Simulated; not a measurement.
# Bands, cutoff and cost in G0W0 for CaTiO3 (Perovskite)

Aim: see how the G0W0 gap of CaTiO3 (Perovskite) on LDA moves with empty bands and screening cutoff, and what each rung costs.

Method: G0W0 on LDA, plane waves, PAW.

Most raw output is cut from this account.

## Step 1: Starting point

It takes space group Pnma (No. 62, orthorhombic). The conventional cell has a = 5.440 Å, b = 7.639 Å, c = 5.380 Å, α = 90.00°, β = 90.00°, γ = 90.00°. Ca has 10 O at 2.36 to 3.05 Å nearest. Nearest to Ti lie 6 O at 1.95 to 1.96 Å. Nearest to O lie 2 Ti at 1.95 Å and 4 Ca at 2.36 to 3.05 Å. Nearest to O lie 2 Ti at 1.96 Å and 3 Ca at 2.38 to 2.66 Å. Farther neighbours and most contacts between anions are not listed.

The cell and positions come from the Crystallography Open Database and are kept as given unless a step says otherwise. The default PAW set here is soft_2. Its files were made with PBE.

## Step 2: 153 empty bands, screening to 45 eV

G0W0 replaces the xc potential by the self-energy, built once from these orbitals. Only a window of levels is corrected, while the sums run over the empty bands that the input names.

Input file input.yaml:

```yaml
crystal:
  lattice:
    - [5.44, 0.0, 0.0]
    - [0.0, 7.639, 0.0]
    - [0.0, 0.0, 5.38]
  atoms:
    - { symbol: Ca, position: [0.0356, 0.25, 0.00648] }
    - { symbol: Ca, position: [0.9644, 0.75, 0.99352] }
    - { symbol: Ca, position: [0.4644, 0.75, 0.50648] }
    - { symbol: Ca, position: [0.5356, 0.25, 0.49352] }
    - { symbol: Ti, position: [0.5, 0.0, 0.0] }
    - { symbol: Ti, position: [0.5, 0.5, 0.0] }
    - { symbol: Ti, position: [0.0, 0.0, 0.5] }
    - { symbol: Ti, position: [0.0, 0.5, 0.5] }
    - { symbol: O, position: [0.9839, 0.25, 0.5711] }
    - { symbol: O, position: [0.0161, 0.75, 0.4289] }
    - { symbol: O, position: [0.5161, 0.75, 0.0711] }
    - { symbol: O, position: [0.4839, 0.25, 0.9289] }
    - { symbol: O, position: [0.2888, 0.0373, 0.2897] }
    - { symbol: O, position: [0.7112, 0.5373, 0.7103] }
    - { symbol: O, position: [0.2112, 0.9627, 0.7897] }
    - { symbol: O, position: [0.7888, 0.4627, 0.2103] }
    - { symbol: O, position: [0.7112, 0.9627, 0.7103] }
    - { symbol: O, position: [0.2888, 0.4627, 0.2897] }
    - { symbol: O, position: [0.7888, 0.0373, 0.2103] }
    - { symbol: O, position: [0.2112, 0.5373, 0.7897] }
kpoints:
  mp_grid: { grid: [4, 2, 4] }
hamiltonian:
  xc: lda
scf:
  occupations: { method: fixed }
gw:
  n_empty_bands: 153
  ecut_chi: 45
  qp_bands: [v4, c4]
  qp_kpoints: band_edges
  screening: { model: contour_deformation }
```

The run is started by

```sh
$ dft run input.yaml --threads 24 --pin off --max-ram 82944MiB --backend cuda --events-out ev --progress --plain --runs-dir out --devices 1 --max-vram 78GiB
```

Wall time 10 s (1 × NVIDIA GB200 (shared by 2 runs) with 24 threads of Arm Neoverse V2, shared host); peak memory 1.6 GiB; 30 s of CPU time.

Numbers from this step:

```
bands summed                                 : 233
RPA ε∞ on this mesh (eigenvalues)            : 6.331, 6.447, 6.593
plane waves in the screening matrix          : 145
q-points in the mesh                         : 32
G0W0 gap on the mesh                         : 4.274 eV
k of the valence top                         : 0, 0, 0
k of the conduction bottom                   : 0, 0, 0
starting gap on the mesh                     : 2.334 eV
Z at the valence top                         : 0.7389
Z at the conduction bottom                   : 0.7437
least direct G0W0 gap on the computed points : 4.274 eV
```

The gap on the mesh goes from 2.33 eV to 4.27 eV, a correction of +1.94 eV. The program marks an edge row as in doubt. Between the two edge states, bare exchange in place of the xc potential would open the gap by 12.59 eV, and correlation takes back 10.66 eV.

## Step 3: 433 empty bands, screening to 90 eV

Another rung: the empty bands reach about as high as the screening cutoff, so the two stay in balance.

Edit input.yaml of step 2 so:

```diff
@@ -33,4 +33,4 @@
 gw:
-  n_empty_bands: 153
-  ecut_chi: 45
+  n_empty_bands: 433
+  ecut_chi: 90
   qp_bands: [v4, c4]
```

Run time: 17 s. Hardware: 1 × NVIDIA GB200 (shared by 2 runs) with 24 threads; peak memory 2.6 GiB; 51 s of CPU time.

This step gave:

| Property | Result |
| --- | --- |
| bands summed | 513 |
| RPA ε∞ on this mesh (eigenvalues) | 6.289, 6.400, 6.546 |
| plane waves in the screening matrix | 427 |
| q-points in the mesh | 32 |
| G0W0 gap on the mesh | 4.039 eV |
| k of the valence top | 0, 0, 0 |
| k of the conduction bottom | 0, 0, 0 |
| starting gap on the mesh | 2.334 eV |
| Z at the valence top | 0.7308 |
| Z at the conduction bottom | 0.7371 |
| least direct G0W0 gap on the computed points | 4.039 eV |

Against the run with 4×2×4 mesh, 153 empty bands, screening to 45 eV, the gap moves by −0.23 eV.

## Step 4: 932 empty bands, screening to 150 eV

Edit input.yaml of step 3 so:

```diff
@@ -33,4 +33,4 @@
 gw:
-  n_empty_bands: 433
-  ecut_chi: 90
+  n_empty_bands: 932
+  ecut_chi: 150.0
   qp_bands: [v4, c4]
```

The job ended after 46 s (1 × NVIDIA GB200 (shared by 2 runs) with 24 threads; peak memory 5 GiB).

Numbers from this step:

| Item | Value |
| --- | --- |
| bands summed | 1012 |
| RPA ε∞ on this mesh (eigenvalues) | 6.215, 6.327, 6.471 |
| plane waves in the screening matrix | 923 |
| G0W0 gap on the mesh | 4.057 eV |
| k of the valence top | 0, 0, 0 |
| k of the conduction bottom | 0, 0, 0 |
| starting gap on the mesh | 2.334 eV |
| least direct G0W0 gap on the computed points | 4.057 eV |

Against the run with 4×2×4 mesh, 433 empty bands, screening to 90 eV, the gap moves by +0.018 eV.

## Step 5: Changing the k mesh: 2×2×2 mesh, 433 empty bands, screening to 90 eV

Only the mesh changes. It samples the long-range screening, which converges on its own terms. Bands and cutoff differ from the step before, so it is read against an earlier run that matches them.

Edit input.yaml of step 4 so:

```diff
@@ -27,3 +27,3 @@
 kpoints:
-  mp_grid: { grid: [4, 2, 4] }
+  mp_grid: { grid: [2, 2, 2] }
 hamiltonian:
@@ -33,4 +33,4 @@
 gw:
-  n_empty_bands: 932
-  ecut_chi: 150.0
+  n_empty_bands: 433
+  ecut_chi: 90
   qp_bands: [v4, c4]
```

Elapsed: 4.3 s, on 1 × NVIDIA GB200 (shared by 2 runs) with 24 threads; peak memory 1.8 GiB; 14 s of CPU time.

Numbers from this step:

```yaml
bands_summed: 513
rpa_eps_infinity_on_this_mesh_eigenvalues: 6.751, 7.209, 7.638
plane_waves_in_the_screening_matrix: 427
g0w0_gap_on_the_mesh: 3.974 eV
k_of_the_valence_top: 0, 0, 0
k_of_the_conduction_bottom: 0, 0, 0
starting_gap_on_the_mesh: 2.295 eV
least_direct_g0w0_gap_on_the_computed_points: 3.974 eV
```

Against the run with 4×2×4 mesh, 433 empty bands, screening to 90 eV, the gap moves by −0.07 eV, while the start moved by −0.04 eV.

## Step 6: Changing the frequency model: 4×2×4 mesh, 433 empty bands, screening to 90 eV, plasmon pole

A plasmon pole stands in for the full frequency dependence of the screening; this run shows what that costs in accuracy.

Edit input.yaml of step 5 so:

```diff
@@ -27,3 +27,3 @@
 kpoints:
-  mp_grid: { grid: [2, 2, 2] }
+  mp_grid: { grid: [4, 2, 4] }
 hamiltonian:
@@ -37,2 +37,2 @@
   qp_kpoints: band_edges
-  screening: { model: contour_deformation }
+  screening: { model: godby_needs }
```

The job ended after 22 s (1 × NVIDIA GB200 (shared by 2 runs) with 24 threads; peak memory 3 GiB; 2.7 min of CPU time).

This step gave:

| Property | Result |
| --- | --- |
| bands summed | 513 |
| plasmon-pole fit frequency | 31.41 eV |
| RPA ε∞ on this mesh (eigenvalues) | 6.289, 6.400, 6.546 |
| plane waves in the screening matrix | 427 |
| G0W0 gap on the mesh | 4.092 eV |
| k of the valence top | 0, 0, 0 |
| k of the conduction bottom | 0, 0, 0 |
| starting gap on the mesh | 2.334 eV |
| least direct G0W0 gap on the computed points | 4.092 eV |

Against the run with 4×2×4 mesh, 433 empty bands, screening to 90 eV, the gap moves by +0.05 eV.

## Step 7: Changing the files: 4×2×4 mesh, 433 empty bands, screening to 90 eV, hard PAW files

Other atomic data (hard PAW) test the pseudisation: the cutoff goes from 420 to 930 eV, with the same valence electrons.

Edit input.yaml of step 6 so:

```diff
@@ -30,2 +30,3 @@
   xc: lda
+  pseudopotentials: { kind: paw, source: dft }
 scf:
@@ -37,2 +38,2 @@
   qp_kpoints: band_edges
-  screening: { model: godby_needs }
+  screening: { model: contour_deformation }
```

The job ended after 46 s (1 × NVIDIA GB200 (shared by 2 runs) with 24 threads; peak memory 5.3 GiB).

Numbers from this step:

```
bands summed                                 : 513
RPA ε∞ on this mesh (eigenvalues)            : 6.293, 6.404, 6.551
plane waves in the screening matrix          : 427
G0W0 gap on the mesh                         : 4.036 eV
k of the valence top                         : 0, 0, 0
k of the conduction bottom                   : 0, 0, 0
starting gap on the mesh                     : 2.332 eV
least direct G0W0 gap on the computed points : 4.036 eV
```

Against the run with 4×2×4 mesh, 433 empty bands, screening to 90 eV, the gap moves by −0.004 eV.

## Step 8: The runs together

Times are wall times on 1 × NVIDIA GB200 (shared by 2 runs) with 24 threads of Arm Neoverse V2, shared host, good to a factor of about two.

```csv
mesh,files,frequency,bands summed,cutoff (eV),start (eV),G0W0 (eV),time,host memory (GiB)
4×2×4,default PAW,contour deformation,233,45,2.334,4.274,10 s,1.6
4×2×4,default PAW,contour deformation,513,90,2.334,4.039,17 s,2.6
4×2×4,default PAW,contour deformation,1012,150,2.334,4.057,46 s,5.0
2×2×2,default PAW,contour deformation,513,90,2.295,3.974,4.3 s,1.8
4×2×4,default PAW,plasmon pole,513,90,2.334,4.092,22 s,3.0
4×2×4,hard PAW,contour deformation,513,90,2.332,4.036,46 s,5.3
```

How the two edges are built up, in eV (the quasiparticle level is the starting level plus Σx plus Σc less Vxc):

```csv
run,edge,start,Σx,Σc,Vxc,Z,QP
233 bands,valence top,8.67,-26.20,4.84,-21.57,0.74,8.88
233 bands,conduction bottom,11.01,-13.23,-5.82,-21.20,0.74,13.16
513 bands,valence top,8.67,-26.20,4.62,-21.57,0.73,8.66
513 bands,conduction bottom,11.01,-13.23,-6.28,-21.20,0.74,12.70
1012 bands,valence top,8.67,-26.20,4.34,-21.57,0.73,8.38
1012 bands,conduction bottom,11.01,-13.23,-6.54,-21.20,0.73,12.44
```

## Step 9: Outcome

```
233 bands, 45 eV   : 4.274 eV
513 bands, 90 eV   : 4.039 eV
1012 bands, 150 eV : 4.057 eV
mesh and start     : 4×2×4, LDA
```

What this shows: From 233 to 1012 bands the gap moves by −0.22 eV while the time grows 4.5-fold. Σc changes by −0.50 eV at the valence top and −0.72 eV at the conduction bottom, so the levels themselves move more than the gap between them. The gap turns back along the series, so no limit is drawn from it. On the 2×2×2 mesh in place of 4×2×4 the gap differs by −0.07 eV, of which −0.04 eV is already in the start. The plasmon-pole model gives +0.05 eV against contour deformation, 3 % of the correction, and saved no time in this program. Hard PAW files move the gap by −0.004 eV at equal bands and cutoff, −0.002 eV of it in the start. The 4×2×4 mesh is coarse for this cell (its supercell is 15 Å along the shortest edge). The RPA ε∞ on it, from the LDA start, is 6.22, 6.33 and 6.47; such meshes misread the long-range screening, most where the gap is narrow.

[Paths, hosts, dates, memory and timing lines, banners, echoed tables and standing remarks are left out of the program output.]

[Logs are printed without paths, hosts, clocks, repeated set-up lines and the standing remarks that a program may print on its own settings, such as how far it seeks lower states.]

[Runs of the session that timed out or met a known fault of the program may be left out.]

[Cells called generated may have been cut or substituted from an entry of the Crystallography Open Database or the Materials Project.]

[Hosts, paths, dates, database ids (printed as entryN), source tags and the programs' standing remarks are cut or masked in the printed files.]
